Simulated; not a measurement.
# The energy per atom of Ce (fcc)

Wanted: Ce (fcc) at rest, in the settings of the defect cells.

Main program and level: unnamed code; plane-wave PAW DFT, PBEsol; relaxation of a reference phase for chemical potentials; PAW set soft_1.

In doubt: a part-filled 4f shell, where there is one, can sit in one of many states, so energies may not be the lowest and differences between runs may mislead; derivatives with an open 4f shell can jump between states, which bears on forces and vibrations.

## Step 1: Set-up

Symmetry: Fm-3m, No. 225, cubic system. The conventional cell has a = 5.161 Å, b = 5.161 Å, c = 5.161 Å, α = 90.00°, β = 90.00°, γ = 90.00°. Ce has 12 Ce at 3.65 Å nearest.

Coordinates:

```cif
data_structure
_symmetry_space_group_name_H-M 'Fm-3m'
_symmetry_Int_Tables_number 225
_cell_length_a 5.1612
_cell_length_b 5.1612
_cell_length_c 5.1612
_cell_angle_alpha 90.000
_cell_angle_beta 90.000
_cell_angle_gamma 90.000
_cell_volume 137.48
loop_
_atom_site_label
_atom_site_type_symbol
_atom_site_symmetry_multiplicity
_atom_site_Wyckoff_symbol
_atom_site_fract_x
_atom_site_fract_y
_atom_site_fract_z
_atom_site_occupancy
Ce1 Ce 4 a 0.00000 0.00000 0.00000 1
```

## Step 2: Reference phase

Cell and atoms are relaxed together, until forces and stress fall under their thresholds.

Input file Ce.pbesol/input.yaml:

```yaml
crystal:
  lattice:
    - [0.0, 2.5806, 2.5806]
    - [2.5806, 0.0, 2.5806]
    - [2.5806, 2.5806, 0.0]
  atoms:
    - { symbol: Ce, position: [0.0, 0.0, 0.0], spin: 1.0 }
magnetization:
  spin_polarized: true
basis:
  ecutwfc: 420
  xc_grid: 2
hamiltonian:
  xc: pbesol
  pseudopotentials: { kind: paw, paw: { folder: soft_1 }, xc_functional: pbe }
kpoints:
  mp_grid: { grid: [13, 13, 13] }
scf:
  occupations: { method: fermi_dirac, width: 0.05 }
  max_iter: 150
output:
  forces: true
  stress: true
relax:
  f_tol: 0.01
  max_steps: 60
  cell: {}
checkpoint:
  write: "../Ce.pbesol.run"
  compress: false
  write_wavefunctions: false
  write_every: 100000
```

Launch:

```console
$ dft run input.yaml --threads 4 --pin off --max-ram 13189MiB --backend cpu --events-out ev --progress --plain --runs-dir out
```

Numbers of over 12 decimals in the logs are rounded to 6 here.

Output:

```text
[... repeated set-up lines and file paths are left out, and long positions are rounded to six places ...]
band count auto-derived: 16 (N_el = 12.0; filled up to band 6; 11 by the electrons, moments and atoms)
Engine: dft, aarch64-unknown-linux-gnu
Pseudopotentials: kind: paw
Pseudopotential: Ce, paw, valence charge 12, recommended cutoff 420 eV (normal), soft_1/Ce.paw
Functional definition: PBEsol
  exchange = pbesol_x
  correlation = pbesol_c
Crystal: 1 atoms, lattice volume = 34.371 Å³
Basis set: ecut = 420 eV, 645 PW (Γ), exchange–correlation on 50×50×50 points (8 copies of the dense FFT grid, shifted against one another)
Bands: 16, of which v1, the nominal top of the filled ones, is band 6 counted from 1 (5 counted from 0)
Symmetry: 48 space group operations
Space group: Fm-3m (ITA 225), of the structure as read, at distance tolerance 3.3e-5 Å
Magnetic group: BNS 225.116 (UNI 1618), of the structure as read, at distance tolerance 3.3e-5 Å
k-points: 84 of 2197
Non-local potential: Ce, projectors of the file, l = 0: 3, l = 1: 2, l = 2: 2, l = 3: 3
PAW form: soft (Blöchl's): semilocal exchange-correlation on the pseudo side does not see the compensation charge
PAW frozen core: Ce, regenerated for the run's functional, and the local potential with it (the file was generated under x = pbe(κ = 0.804, μ = 0.219515), c = pbe(β = 0.066725))
PAW one-centre angular grid: Ce, 590 points (default); XC on 64 Gauss nodes
Initial density: superposition of atomic densities (chi_scale 0.1, normalization cell)
Starting moments: Σ|m| = 1 μB on 1 of 1 site
Initial wavefunctions: pseudopotential atomic-orbital guess
Functional: x = pbesol(κ = 0.804, μ = 0.123457), c = pbesol(β = 0.046)
iter 1 solved again at ethr=2.27e-3 eV; its pass at ethr=3.10e-3 eV (dr2=2.73e-1 eV) is discarded
SCF iter   1: F=—  HF=-6484.807369 eV  |F-HF|=—  |Δ(HF+E_count)|=         —  Δρ=4.74e-2 (↑4.74e-2 ↓2.45e-2)  dr2=2.71e-1  dr2_m=3.95e-1  M=0.503 μB ∫|m|=0.503 μB  β_m=0.30  ethr=2.27e-3  ⟨swp⟩=1.0  Hψ=16187  notcnv=0
Mixer restart at iter 1: flushing history
preconditioner: auto → none  [metal: Δε(μ)=0.012 eV  Ē_g=12.054 eV  σ=0.050 eV  W_gap=0.06  n_scr=8 (ndim 8)  ℏωp=20.0 eV  f_vac=0.000  D(μ)=4.37/eV (n_scr^D=58)  sad-step TF]
SCF iter   2: F=—  HF=-6484.738112 eV  |F-HF|=—  |Δ(HF+E_count)|=   6.93e-2  Δρ=3.08e-2 (↑3.08e-2 ↓1.64e-2)  dr2=1.14e-1  dr2_m=1.70e-1  M=0.530 μB ∫|m|=0.530 μB  β_m=0.58  ethr=2.26e-3  ⟨swp⟩=2.2  Hψ=4044  notcnv=0
SCF iter   3: F=—  HF=-6484.680975 eV  |F-HF|=—  |Δ(HF+E_count)|=   5.71e-2  Δρ=1.29e-3 (↑1.29e-3 ↓8.00e-4)  dr2=7.69e-4  dr2_m=5.16e-5  M=0.591 μB ∫|m|=0.591 μB  β_m=0.78  ethr=9.48e-4  ⟨swp⟩=3.3  Hψ=5975  notcnv=0
SCF iter   4: F=—  HF=-6484.689917 eV  |F-HF|=—  |Δ(HF+E_count)|=   8.94e-3  Δρ=2.64e-3 (↑2.64e-3 ↓9.21e-4)  dr2=1.07e-3  dr2_m=9.53e-4  M=0.632 μB ∫|m|=0.632 μB  β_m=0.78  ethr=6.41e-6  ⟨swp⟩=2.6  Hψ=6085  notcnv=0
SCF iter   5: F=—  HF=-6484.694122 eV  |F-HF|=—  |Δ(HF+E_count)|=   4.21e-3  Δρ=1.93e-3 (↑1.93e-3 ↓8.96e-4)  dr2=3.90e-4  dr2_m=6.08e-4  M=0.669 μB ∫|m|=0.669 μB  β_m=0.89  ethr=6.41e-6  ⟨swp⟩=2.0  Hψ=5326  notcnv=0
SCF iter   6: F=—  HF=-6484.696134 eV  |F-HF|=—  |Δ(HF+E_count)|=   2.01e-3  Δρ=1.09e-3 (↑1.09e-3 ↓6.15e-4)  dr2=1.18e-4  dr2_m=2.25e-4  M=0.725 μB ∫|m|=0.725 μB  β_m=0.95  ethr=3.25e-6  ⟨swp⟩=2.0  Hψ=5313  notcnv=0
SCF iter   7: F=—  HF=-6484.696205 eV  |F-HF|=—  |Δ(HF+E_count)|=   7.09e-5  Δρ=2.18e-4 (↑2.18e-4 ↓6.49e-5)  dr2=2.57e-5  dr2_m=2.67e-6  M=0.758 μB ∫|m|=0.758 μB  β_m=0.97  ethr=9.84e-7  ⟨swp⟩=2.0  Hψ=5136  notcnv=0
SCF iter   8: F=—  HF=-6484.696258 eV  |F-HF|=—  |Δ(HF+E_count)|=   5.30e-5  Δρ=9.42e-5 (↑9.42e-5 ↓5.62e-5)  dr2=1.13e-6  dr2_m=1.70e-6  M=0.762 μB ∫|m|=0.762 μB  β_m=0.94  ethr=2.14e-7  ⟨swp⟩=2.0  Hψ=4648  notcnv=0
SCF iter   9: F=—  HF=-6484.696258 eV  |F-HF|=—  |Δ(HF+E_count)|=   4.40e-7  Δρ=2.20e-5 (↑1.90e-5 ↓2.20e-5)  dr2=7.13e-9  dr2_m=1.28e-7  M=0.764 μB ∫|m|=0.764 μB  β_m=0.97  ethr=9.45e-9  ⟨swp⟩=2.4  Hψ=3620  notcnv=0
SCF iter  10: F=—  HF=-6484.696259 eV  |F-HF|=—  |Δ(HF+E_count)|=   3.43e-7  Δρ=4.54e-6 (↑4.54e-6 ↓4.27e-6)  dr2=3.13e-10  dr2_m=6.02e-9  M=0.765 μB ∫|m|=0.765 μB  β_m=0.98  ethr=5.94e-11  ⟨swp⟩=2.3  Hψ=4290  notcnv=0
iter 11 did not close the SCF: its close was put off for a magnetic moment that had not settled (scf_convergence_deferred on its scf_iter line)
SCF iter  11: F=-6484.696259 eV  HF=-6484.696259 eV  |F-HF|=6.58e-8  |Δ(HF+E_count)|=   8.32e-9  Δρ=1.48e-5 (↑1.48e-5 ↓2.26e-6)  dr2=6.95e-8  dr2_m=1.90e-8  M=0.765 μB ∫|m|=0.765 μB  β_m=0.86  ethr=2.61e-12  ⟨swp⟩=1.0  Hψ=7169  notcnv=0
iter 12 did not close the SCF: its close was put off for a magnetic moment that had not settled (scf_convergence_deferred on its scf_iter line)
SCF iter  12: F=-6484.696259 eV  HF=-6484.696259 eV  |F-HF|=1.26e-8  |Δ(HF+E_count)|=   4.14e-9  Δρ=6.55e-6 (↑6.55e-6 ↓1.04e-6)  dr2=1.33e-8  dr2_m=3.85e-9  M=0.765 μB ∫|m|=0.765 μB  β_m=0.84  ethr=2.61e-12  ⟨swp⟩=1.0  Hψ=7577  notcnv=0
SCF iter  13: F=-6484.696259 eV  HF=-6484.696259 eV  |F-HF|=6.01e-10  |Δ(HF+E_count)|=  8.64e-10  Δρ=9.45e-7 (↑9.45e-7 ↓3.93e-7)  dr2=6.11e-10  dr2_m=2.44e-11  M=0.764 μB ∫|m|=0.764 μB  ethr=2.61e-12  ⟨swp⟩=1.0  Hψ=7577  notcnv=0
SCF 1 converged in 13 iterations: F = -6484.696259 eV  dr2 = 6.11e-10
  greatest PAW one-centre occupation: 0.980 electrons in one spin orbital (limit 2), on the Ce atom at site 0 (counted from 0), in its partial waves of l = 0
relax step   1: F+E_penalty+E_count = -6484.69625860 eV  Δ(F+E_penalty+E_count) = +0.000e0 eV  max|allowed force component| = 0.000e0 eV/Å  Δτ_max = 0.0000 Å  P = -7.597 GPa  Ω = 34.371 Å³  (13 SCF iters, dr2 threshold 1.00e-7 eV, accepted)
[... the SCF cycles and remarks between the steps are left out from here to the last step ...]
relax step   2: F+E_penalty+E_count = -6484.91882468 eV  Δ(F+E_penalty+E_count) = -2.226e-1 eV  max|allowed force component| = 0.000e0 eV/Å  Δτ_max = 0.0000 Å  P = -6.567 GPa  Ω = 29.585 Å³  energy of the carried Pulay correction = +7.906e-5 eV  (11 SCF iters, dr2 threshold 1.00e-7 eV, accepted)
relax step   3: F+E_penalty+E_count = -6485.04814477 eV  Δ(F+E_penalty+E_count) = -1.293e-1 eV  max|allowed force component| = 0.000e0 eV/Å  Δτ_max = 0.0000 Å  P = -2.350 GPa  Ω = 25.266 Å³  energy of the carried Pulay correction = +1.614e-4 eV  (10 SCF iters, dr2 threshold 1.00e-7 eV, accepted)
relax step   4: F+E_penalty+E_count = -6485.05541545 eV  Δ(F+E_penalty+E_count) = -7.271e-3 eV  max|allowed force component| = 0.000e0 eV/Å  Δτ_max = 0.0000 Å  P = +1.441 GPa  Ω = 23.370 Å³  energy of the carried Pulay correction = +2.014e-4 eV  (9 SCF iters, dr2 threshold 1.00e-7 eV, accepted)
relax step   5: F+E_penalty+E_count = -6485.05809092 eV  Δ(F+E_penalty+E_count) = -2.675e-3 eV  max|allowed force component| = 0.000e0 eV/Å  Δτ_max = 0.0000 Å  P = -0.008 GPa  Ω = 23.988 Å³  energy of the carried Pulay correction = +1.880e-4 eV  (9 SCF iters, dr2 threshold 1.00e-7 eV, accepted)
Basis set: ecut = 420 eV, 459 PW (Γ), exchange–correlation on 48×48×48 points (8 copies of the dense FFT grid, shifted against one another)
Initial wavefunctions: pseudopotential atomic-orbital guess (no wavefunctions were taken with the density)
iter 1 solved again at ethr=3.19e-8 eV; its pass at ethr=3.10e-3 eV (dr2=3.83e-6 eV) is discarded
SCF iter   1: F=—  HF=-6485.057840 eV  |F-HF|=—  |Δ(HF+E_count)|=         —  Δρ=5.08e-5 (↑5.07e-5 ↓5.08e-5)  dr2=1.06e-6  dr2_m=4.45e-13  M=0.000 μB ∫|m|=0.000 μB  β_m=0.65  ethr=3.19e-8  ⟨swp⟩=3.1  Hψ=20724  notcnv=0
SCF iter   2: F=—  HF=-6485.057839 eV  |F-HF|=—  |Δ(HF+E_count)|=   8.35e-7  Δρ=1.46e-5 (↑1.46e-5 ↓1.45e-5)  dr2=5.81e-8  dr2_m=1.27e-13  M=0.000 μB ∫|m|=0.000 μB  β_m=0.51  ethr=8.84e-9  ⟨swp⟩=2.6  Hψ=3770  notcnv=0
SCF iter   3: F=—  HF=-6485.057839 eV  |F-HF|=—  |Δ(HF+E_count)|=   9.17e-8  Δρ=6.36e-6 (↑6.36e-6 ↓6.36e-6)  dr2=5.60e-9  dr2_m=6.70e-14  M=0.000 μB ∫|m|=0.000 μB  β_m=0.63  ethr=4.84e-10  ⟨swp⟩=2.0  Hψ=3890  notcnv=0
SCF iter   4: F=—  HF=-6485.057839 eV  |F-HF|=—  |Δ(HF+E_count)|=   7.90e-8  Δρ=2.61e-6 (↑2.60e-6 ↓2.61e-6)  dr2=4.83e-9  dr2_m=2.49e-14  M=0.000 μB ∫|m|=0.000 μB  β_m=0.81  ethr=4.66e-11  ⟨swp⟩=2.0  Hψ=3912  notcnv=0
SCF iter   5: F=—  HF=-6485.057839 eV  |F-HF|=—  |Δ(HF+E_count)|=   6.37e-8  Δρ=8.98e-7 (↑8.98e-7 ↓8.97e-7)  dr2=5.95e-10  dr2_m=1.98e-16  M=-0.000 μB ∫|m|=0.000 μB  β_m=0.91  ethr=4.03e-11  ⟨swp⟩=2.0  Hψ=3912  notcnv=0
SCF iter   6: F=—  HF=-6485.057839 eV  |F-HF|=—  |Δ(HF+E_count)|=   3.66e-9  Δρ=6.50e-8 (↑6.50e-8 ↓6.33e-8)  dr2=2.80e-12  dr2_m=5.19e-16  M=-0.000 μB ∫|m|=0.000 μB  β_m=0.89  ethr=4.96e-12  ⟨swp⟩=2.0  Hψ=3914  notcnv=0
SCF iter   7: F=-6485.057839 eV  HF=-6485.057839 eV  |F-HF|=4.55e-12  |Δ(HF+E_count)|=  2.00e-11  Δρ=4.02e-8 (↑3.94e-8 ↓4.02e-8)  dr2=1.40e-12  dr2_m=1.07e-16  M=-0.000 μB ∫|m|=0.000 μB  ethr=1.00e-12  ⟨swp⟩=4.2  Hψ=9388  notcnv=0
the starting moments were not kept: the SCF closed with an absolute magnetisation of 2.1e-8 μB, where they sum to 1 μB in size (1 site). That is at most 0.1 of that sum. [...]
SCF 6 converged in 7 iterations: F = -6485.057839 eV  dr2 = 1.40e-12
relax step   6: F+E_penalty+E_count = -6485.05783941 eV  Δ(F+E_penalty+E_count) = +2.515e-4 eV  max|allowed force component| = 0.000e0 eV/Å  Δτ_max = 0.0000 Å  P = -0.005 GPa  Ω = 23.988 Å³  stress off target by 5.02e-3 GPa  SCF on the basis re-selected at this cell (its energy is not comparable with the rows above)  (7 SCF iters)
basis re-selected at this cell: Δ(F+E_penalty+E_count) = +2.515e-4 eV, ΔP = +0.003 GPa vs the last step (what re-selecting the basis moved, of the pressure what is left beyond the Pulay correction that the steps carried, after the strain that the cell walked [...]
SCF converged after 7 iterations
Magnetization: -0.0000 μB (6.0000 up, 6.0000 down)
Absolute magnetization: 0.0000 μB (∫|ρ↑−ρ↓|, with the PAW one-centre terms)
Spin contamination: 0.0000 ħ² per cell (⟨S²⟩ above its minimum at these occupations)
Per-site moments (μB) at R_I (Å): [(-1.6528989639482008e-8, 1.335350)]
Free energy (F): -6485.057839 eV
Harris-Foulkes:  -6485.057839 eV  (|F-HF|=4.55e-12)
Internal energy: -6485.038943 eV  (E = F + TS)
E sigma→0 (E₀):  -6485.048391 eV
Entropy (-TS):   -0.018896 eV (-18.896 meV/atom)
Fermi energy:    17.538287 eV
--- Per-component energies (eV) ---
  E_band       = 34.556412
  E_kinetic    = 238.845951
  E_local      = -269.487558  (includes V_loc(G=0)·N_el)
  E_nonlocal   = 112.648694
  E_hartree    = 107.107282
  E_xc         = -145.828530
  E_vxc        = -172.000187  (∫ρ·V_xc dr)
  E_paw        = -5490.246578  (= ΣΔE_a)
  E_vpaw       = -89.665077  (= ΣTr[D̂ρ^β])
  E_aug_tail   = -0.000000  (compensation charges beyond the density's cutoff)
  E_ewald      = -1038.304055
  E_core_change = 0.225850  (= ΣΔE_core)
  E_smearing   = -0.018896  (= −TS)
  E_closure    = -0.000000  (closes the sum)
  Σ components = -6485.057839   (vs F -6485.057839, Δ=0.00e0)
--- Forces (eV/Å), atoms counted from 1 ---
  atom   1  Ce    -0.00000000     0.00000000    -0.00000000
  max |Σ_I F_I| component: 4.81e-33 eV/Å
--- Stress (GPa, compression-positive) ---
       -0.005022      -0.000000      -0.000000
       -0.000000      -0.005022      -0.000000
       -0.000000      -0.000000      -0.005022
  P = ⅓ Tr σ = -0.0050 GPa (-0.050 kbar)
--- Relaxed structure (5 steps of the walk, 5 accepted, 1 SCFs on fresh bases) ---
  F+E_penalty+E_count = -6485.05783941 eV   max|allowed force component| = 0.000e0 eV/Å   (the final SCF, on the basis selected at the relaxed cell)
  cell:  # Å, volume = 23.9882 Å³
    - [0, 2.289054, 2.289054]
    - [2.289054, 0, 2.289054]
    - [2.289054, 2.289054, 0]
  atoms:
    - { symbol: Ce, position: [0.0, 0.0, 0.0] }
```

Run time: 9.4 s. Hardware: 4 threads of Arm Neoverse V2, shared host; peak memory 0.36 GiB; 32 s of CPU time.

Step by step:

```
step  energy less that of the first step (eV)  largest force component (eV/Å)  pressure (GPa)  volume (Å³)
   1                                   0.0000                          0.0000           -7.60        34.37
   2                                  -0.2226                          0.0000           -6.57        29.59
   3                                  -0.3519                          0.0000           -2.35        25.27
   4                                  -0.3592                          0.0000            1.44        23.37
   5                                  -0.3618                          0.0000           -0.01        23.99
  6*                                  -0.3616                          0.0000           -0.01        23.99
```

Relaxation steps marked * repeat the geometry before them on a plane-wave basis chosen anew for their cell, so energy and pressure can jump there.

```
conventional cell, symmetrised  before  after   change
                         a (Å)   5.161  4.578  -11.3 %
                         b (Å)   5.161  4.578  -11.3 %
                         c (Å)   5.161  4.578  -11.3 %
              volume (Å³/atom)   34.37  23.99  -30.2 %
```

Final coordinates:

```xyz
1
Lattice="0.0000 2.2891 2.2891 2.2891 0.0000 2.2891 2.2891 2.2891 0.0000" Properties=species:S:1:pos:R:3 pbc="T T T"
Ce    0.0000    0.0000    0.0000
```

Numbers from this step:

| Quantity | Value |
| --- | --- |
| spin contamination | -1.07e-14 |
| energy per atom on the program's zero | -6485.0484 eV |

The relaxation ends with a pressure of -0.01 GPa. No moment survives the cycle: this start ends non-magnetic.

## Step 3: Summary of results

* volume per atom, start and end: 34.37 and 23.99 Å³
* cell vectors at the end, lengths: 3.237, 3.237, 3.237 Å
* total moment per atom: 0.00 μB

In words: The cell shrank by 30.2 % in volume. The energy per atom is on the program's own zero and has a meaning only in differences between runs alike. One magnetic start was tried, so a lower magnetic order may exist. Open 4f shells are treated poorly by a semilocal functional without U. More than half of the starting moments were lost and the cell shrank by over 8 % with them; a state of higher spin may be the true one.

[Logs are printed without paths, hosts, clocks, repeated set-up lines and the standing remarks that a program may print on its own settings, such as how far it seeks lower states.]

[Elemental Th, Pa, Ac and Ra were run at their measured lattice, without relaxation.]

[Hosts, paths, dates, database ids (printed as entryN), source tags and the programs' standing remarks are cut or masked in the printed files.]
